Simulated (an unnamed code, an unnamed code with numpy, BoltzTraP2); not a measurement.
# Band extrema and thermoelectric coefficients of NaFeO2, part 5 of 5

Aim: where do the bands of NaFeO2 have their extrema, how heavy are electrons and holes, and what Seebeck coefficient follows?

unnamed code; DFT PBEsol+U, scalar-relativistic, plane waves, PAW.

So far, gap on the ground-state mesh (eV): step 2 (a first look on a coarse mesh) 1.80; step 3 (relaxation) 1.81; step 6 (curvature at the band edges) 1.81.

## Step 8: The same bands in BoltzTraP2

BoltzTraP2 reads the same dense bands, as an independent check.

This step: DFT PBEsol+U, scalar-relativistic, plane waves, PAW; rigid bands, constant relaxation time (BoltzTraP2 26.3.1).

Run with:

```sh
> btp2 -vv -n 2 interpolate -m 3 -e -0.1 -E 0.1 boltztrap.boltztrap
> btp2 -vv -n 2 integrate interpolation.bt2 300:801:250
```

Numbers of over 12 decimals in the logs are rounded to 6 here.

The log of the run:

```text
[... loader messages cut ...]
INFO    │ successfully loaded a VASP calculation
INFO    │ Fermi energy: 0.351110
INFO    │ Number of independent second-order linear response tensors: 2
INFO    │ Nvalence (before BANDANA) = 37.0
INFO    │ BANDANA output
INFO    │ 16 0.162298 0.266848 True
INFO    │ 17 0.200336 0.272071 True
INFO    │ 18 0.206844 0.272071 True
INFO    │ 19 0.262316 0.317854 True
INFO    │ 20 0.291379 0.317854 True
INFO    │ 21 0.444257 0.661384 True
INFO    │ 42 0.211055 0.285327 True
INFO    │ 43 0.225664 0.292520 True
INFO    │ 44 0.235503 0.292520 True
INFO    │ 45 0.384367 0.406926 True
INFO    │ 46 0.394647 0.417803 True
INFO    │ 47 0.414370 0.423214 True
INFO    │ 48 0.421116 0.447769 True
INFO    │ 49 0.429087 0.447769 True
INFO    │ Nvalence (after BANDANA chops off low and high lying bands) = 8.0
INFO    │ there are 580 irreducible k points in the input
INFO    │ 1740 irreducible k points have been requested
INFO    │ 12 unique rotations
INFO    │ 20880 total k points in the sphere
INFO    │ 1849 irreducible k points have been generated
INFO    │ the interpolation took 0.379 s
INFO    │ about to save the results to <dir>
INFO    │ saving the results took 0.0941 s
INFO    │ successfully loaded a BT2 calculation
INFO    │ Fermi energy: 0.351110
INFO    │ suces
```

Run time: 4.4 s. Hardware: 2 threads of AMD EPYC 9R45, shared host; peak memory 1.1 GiB; 4.7 s of CPU time.

Resolved: 1.6 or more steps of the interpolation mesh to the thermal or Fermi wavevector, and some 400 points in the thermal shell; interpolated between the rows of .condtens and .halltens to the stated doping; y agrees with x. Transport, by row:

| T (K) | doping (cm^-3, + holes) | mu - E_VBM (eV) | S x (uV/K) | S z (uV/K) | sigma/tau x (1/(Ω m s)) | sigma/tau z (1/(Ω m s)) | kappa_e/tau x (W/(m K s)) | kappa_e/tau z (W/(m K s)) | R_H xyz, B along z (cm³/C) | resolved by the mesh |
| --- | --- | --- | --- | --- | --- | --- | --- | --- | --- | --- |
| 300 | -1.00e21 | 1.88 | -133.2 | -50.4 | 1.69e19 | 1.38e18 | 1.04e14 | 5.45e12 | -0.0029 | yes |
| 300 | -3.00e20 | 1.829 | -213.6 | -143.2 | 5.26e18 | 6.50e17 | 3.22e13 | 2.10e12 | -0.0105 | yes |
| 300 | -1.00e20 | 1.794 | -298.6 | -233.8 | 1.78e18 | 2.49e17 | 1.08e13 | 7.57e11 | -0.0324 | yes |
| 300 | -3.00e19 | 1.76 | -398.4 | -336 | 5.37e17 | 7.84e16 | 3.26e12 | 2.34e11 | -0.109 | yes |
| 300 | -1.00e19 | 1.731 | -491.9 | -430.2 | 1.79e17 | 2.65e16 | 1.09e12 | 7.85e10 | -0.327 | yes |
| 300 | -1.00e18 | 1.671 | -689.7 | -628.4 | 1.80e16 | 2.67e15 | 1.08e11 | 7.88e9 | -3.27 | yes |
| 300 | 1.00e18 | 0.1349 | 682.1 | 615.2 | 1.44e16 | 1.57e15 | 9.96e10 | 5.35e9 | 11.1 | yes |
| 300 | 1.00e19 | 0.075 | 484.5 | 417.1 | 1.44e17 | 1.56e16 | 1.00e12 | 5.35e10 | 1.11 | yes |
| 300 | 3.00e19 | 0.0456 | 391.2 | 323.1 | 4.32e17 | 4.59e16 | 3.02e12 | 1.60e11 | 0.368 | yes |
| 300 | 1.00e20 | 0.0114 | 292.1 | 221.6 | 1.44e18 | 1.44e17 | 1.02e13 | 5.25e11 | 0.109 | yes |
| 300 | 3.00e20 | -0.0252 | 209.2 | 133.8 | 4.30e18 | 3.67e17 | 3.16e13 | 1.52e12 | 0.0346 | yes |
| 300 | 1.00e21 | -0.0804 | 140.7 | 59 | 1.42e19 | 7.64e17 | 1.15e14 | 4.38e12 | 0.00864 | yes |
| 550 | -1.00e21 | 1.854 | -194.7 | -96.4 | 1.61e19 | 9.29e17 | 1.56e14 | 4.68e12 | -0.00252 | yes |
| 550 | -3.00e20 | 1.782 | -290.3 | -197.1 | 4.94e18 | 3.76e17 | 4.75e13 | 1.57e12 | -0.00905 | yes |
| 550 | -1.00e20 | 1.726 | -382.1 | -290.9 | 1.66e18 | 1.38e17 | 1.59e13 | 5.43e11 | -0.0277 | yes |
| 550 | -3.00e19 | 1.667 | -484.7 | -394.4 | 4.99e17 | 4.26e16 | 4.79e12 | 1.65e11 | -0.0932 | yes |
| 550 | -1.00e19 | 1.615 | -579.1 | -489 | 1.66e17 | 1.44e16 | 1.60e12 | 5.52e10 | -0.28 | yes |
| 550 | -1.00e18 | 1.505 | -777.3 | -687.3 | 1.67e16 | 1.44e15 | 1.60e11 | 5.53e9 | -2.8 | yes |
| 550 | 1.00e18 | 0.2992 | 795.4 | 692.9 | 1.46e16 | 8.61e14 | 1.73e11 | 5.24e9 | 7.43 | yes |
| 550 | 1.00e19 | 0.1899 | 597.3 | 495.1 | 1.46e17 | 8.58e15 | 1.73e12 | 5.41e10 | 0.741 | yes |
| 550 | 3.00e19 | 0.1373 | 503.1 | 400.9 | 4.39e17 | 2.55e16 | 5.18e12 | 1.63e11 | 0.246 | yes |
| 550 | 1.00e20 | 0.0785 | 401.1 | 298.7 | 1.46e18 | 8.21e16 | 1.72e13 | 5.39e11 | 0.0723 | yes |
| 550 | 3.00e20 | 0.0218 | 311 | 208.4 | 4.40e18 | 2.25e17 | 5.09e13 | 1.58e12 | 0.0228 | yes |
| 550 | 1.00e21 | -0.05 | 220.2 | 120.3 | 1.48e19 | 5.68e17 | 1.61e14 | 4.85e12 | 0.00562 | yes |
| 800 | -1.00e21 | 1.815 | -230.6 | -131.7 | 1.50e19 | 6.50e17 | 1.71e14 | 4.07e12 | -0.00218 | yes |
| 800 | -3.00e20 | 1.72 | -331 | -234 | 4.60e18 | 2.42e17 | 5.22e13 | 1.29e12 | -0.00776 | yes |
| 800 | -1.00e20 | 1.641 | -424.6 | -328.4 | 1.54e18 | 8.60e16 | 1.75e13 | 4.38e11 | -0.0237 | yes |
| 800 | -3.00e19 | 1.557 | -527.9 | -432 | 4.63e17 | 2.64e16 | 5.26e12 | 1.32e11 | -0.0797 | yes |
| 800 | -1.00e19 | 1.481 | -622.5 | -526.6 | 1.55e17 | 8.86e15 | 1.76e12 | 4.39e10 | -0.239 | yes |
| 800 | -1.00e18 | 1.322 | -820.8 | -724.9 | 1.55e16 | 8.88e14 | 1.75e11 | 4.33e9 | -2.4 | yes |
| 800 | 1.00e18 | 0.4834 | 842.6 | 759 | 1.46e16 | 5.65e14 | 1.76e11 | 8.59e9 | 5.12 | yes |
| 800 | 1.00e19 | 0.3245 | 644.4 | 562.1 | 1.46e17 | 5.64e15 | 1.77e12 | 9.12e10 | 0.511 | yes |
| 800 | 3.00e19 | 0.2484 | 549.8 | 467.9 | 4.39e17 | 1.68e16 | 5.30e12 | 2.75e11 | 0.17 | yes |
| 800 | 1.00e20 | 0.1642 | 446.6 | 365.6 | 1.46e18 | 5.50e16 | 1.76e13 | 9.21e11 | 0.0501 | yes |
| 800 | 3.00e20 | 0.0851 | 353.2 | 275.1 | 4.39e18 | 1.56e17 | 5.20e13 | 2.77e12 | 0.016 | yes |
| 800 | 1.00e21 | -0.009 | 252.8 | 185.9 | 1.47e19 | 4.42e17 | 1.66e14 | 9.34e12 | 0.00416 | yes |

Where its mesh resolves the carriers it lies within 2 µV/K of the own sums, in the mean over directions.

## Step 9: Results

```yaml
gap: 1.810 eV, indirect
valence_band_maximum: T
conduction_band_minimum: F
electron_masses_m: 0.881, 3.36, 6.64
electron_valleys: 3
hole_masses_along_100_from_the_top_branch_down_m: 3.41, 0.489
hole_masses_along_001_from_the_top_branch_down_m: 7.82, 7.82
seebeck_coefficient_at_300_k_n_type_1e19_cm_minus3_x_y_z: -493, -493, -431 µV/K
seebeck_coefficient_at_300_k_p_type_1e19_cm_minus3_x_y_z: 487, 487, 418 µV/K
```

NaFeO2 has an indirect gap of 1.81 eV at this level, from T to F, with conductivity masses of 1.9 mₑ (from the curvature) for electrons and 2.8 mₑ (thermal average) for holes. The conduction valley is strongly anisotropic: its heaviest mass is 7.5 times its lightest. At 1e20 cm⁻³ and 300 K the power factor over τ is larger for electrons, by a factor of 1.3; equal relaxation times are assumed, which favours heavy bands. BoltzTraP2 and the finer own interpolation differ by 1 µV/K in the median over 12 shared points, 2 at most. Between 1e17 and 1e18 cm⁻³ the Seebeck coefficient of holes falls by 198 µV/K, the (k/e) ln 10 = 198 µV/K a decade of a non-degenerate gas. At 300 K and 1e18 cm⁻³ the holes give a Lorenz number of 2.24e-8 V²/K², against 1.86e-8 for one parabolic band: non-parabolic or further bands raise it, and so does an edge that the interpolation resolves poorly, so the value is rough. Semilocal functionals usually give gaps that are too small, and light masses that are too light along with them. The magnetic state is the one reached from the typed moments and may not be the lowest. The cell carries a net moment that comes from the starting order; the ground state may order otherwise, with other bands. Heavy hole masses rest on level differences of a few meV, which the changing plane-wave count disturbs at this cutoff; they can be off by a quarter. With a net moment the two band edges can belong to opposite spins, so this gap need not be an optical one.

[Launcher and loader lines and one remark on files are left out of these logs.]

[Logs are printed without paths, hosts, clocks, repeated set-up lines and the standing remarks that a program may print on its own settings, such as how far it seeks lower states.]

[Hosts, paths, dates, database ids (printed as entryN), source tags and the programs' standing remarks are cut or masked in the printed files.]
